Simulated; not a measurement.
# Si2Mo (I4/mmm): in-plane stress against strain, fitted and tested on a withheld row

The database entry behind the starting cell is an old determination (1927), so it need not match the best structure at ambient conditions.

System: Si2Mo (I4/mmm), 2 Si and 1 Mo in the cell. From the study “Si2Mo (I4/mmm): modes against biaxial strain in the (001) plane, that of a and b”.

Method: DFT PBEsol, scalar-relativistic, plane waves, PAW; PAW set soft_1. Settings shared by all rows: cutoff 420 eV. The PAW files were made for PBE; the program adapts parts of them to the functional of the run, but their partial waves stay those of PBE, an approximation that was not tested in this session. Only the zone centre was solved, so an instability at another wavevector cannot show here.

Stress is positive in compression; energies are extrapolated to zero smearing, and E0 is that at rest; the edges not held and the atoms are relaxed in each cell; all runs use 20×20×20 k points and Methfessel-Paxton smearing of 0.2 eV.

The table, with one value held back:

| strain (%) | in-plane stress (GPa) |
| --- | --- |
| -4 | 23.10 |
| -3 | 16.81 |
| -2 | 10.84 |
| -1 | 5.22 |
| 0 | 0.00 |
| 1 | -4.83 |
| 2 | -9.27 |
| 3 | -13.32 |
| 4 | ? |

Q: Fit the rows given and predict the in-plane stress at strain = 4 %.

**Law.** Hooke's law makes the stress proportional to the strain at first, and higher-order elasticity bends the line, so a cubic is fitted; stress is positive in compression. In symbols, σ = c0 + c1 x + c2 x² + c3 x³, x in %, with in-plane stress in GPa.

**Fit.** Least squares on 8 rows gives c0 = 0.0064502, c1 = -5.0369, c2 = 0.19277 and c3 = 0.0020455.

| strain (%) | computed | fit | computed − fit |
| --- | --- | --- | --- |
| -4 | 23.10 | 23.107 | -0.007 |
| -3 | 16.81 | 16.797 | 0.013 |
| -2 | 10.84 | 10.835 | 0.005 |
| -1 | 5.22 | 5.234 | -0.014 |
| 0 | 0.00 | 0.006 | -0.006 |
| 1 | -4.83 | -4.836 | 0.006 |
| 2 | -9.27 | -9.280 | 0.010 |
| 3 | -13.32 | -13.314 | -0.006 |

The slope at zero strain gives a biaxial modulus of −100 c1 = 504 GPa in the (001) plane, that of a and b.

**Prediction.** At strain = 4 % the law predicts -16.926 GPa. The computed value is -16.99 GPa, 0.064 below the prediction (0.4 % of it). The row lies beyond the fitted rows, so this is an extrapolation. The miss is 7.1 times the rms residual of the fit, 0.009.

Wall times in the study that this comes from, which may hold more runs than are used here (PBEsol, Si2Mo, 3 atoms, cutoff 420 eV), all on 4 threads of Arm Neoverse V1, shared host:

| run | k-mesh | runs | wall time |
| --- | --- | --- | --- |
| cell relaxation | 18×18×18 | 1 | 19 s |
| cell relaxation | 20×20×20 | 9 | 20 to 34 s each |
| DFPT phonons | 20×20×20 | 9 | 90 to 97 s each |

[Hosts, paths, dates, database ids (printed as entryN), source tags and the programs' standing remarks are cut or masked in the printed files.]
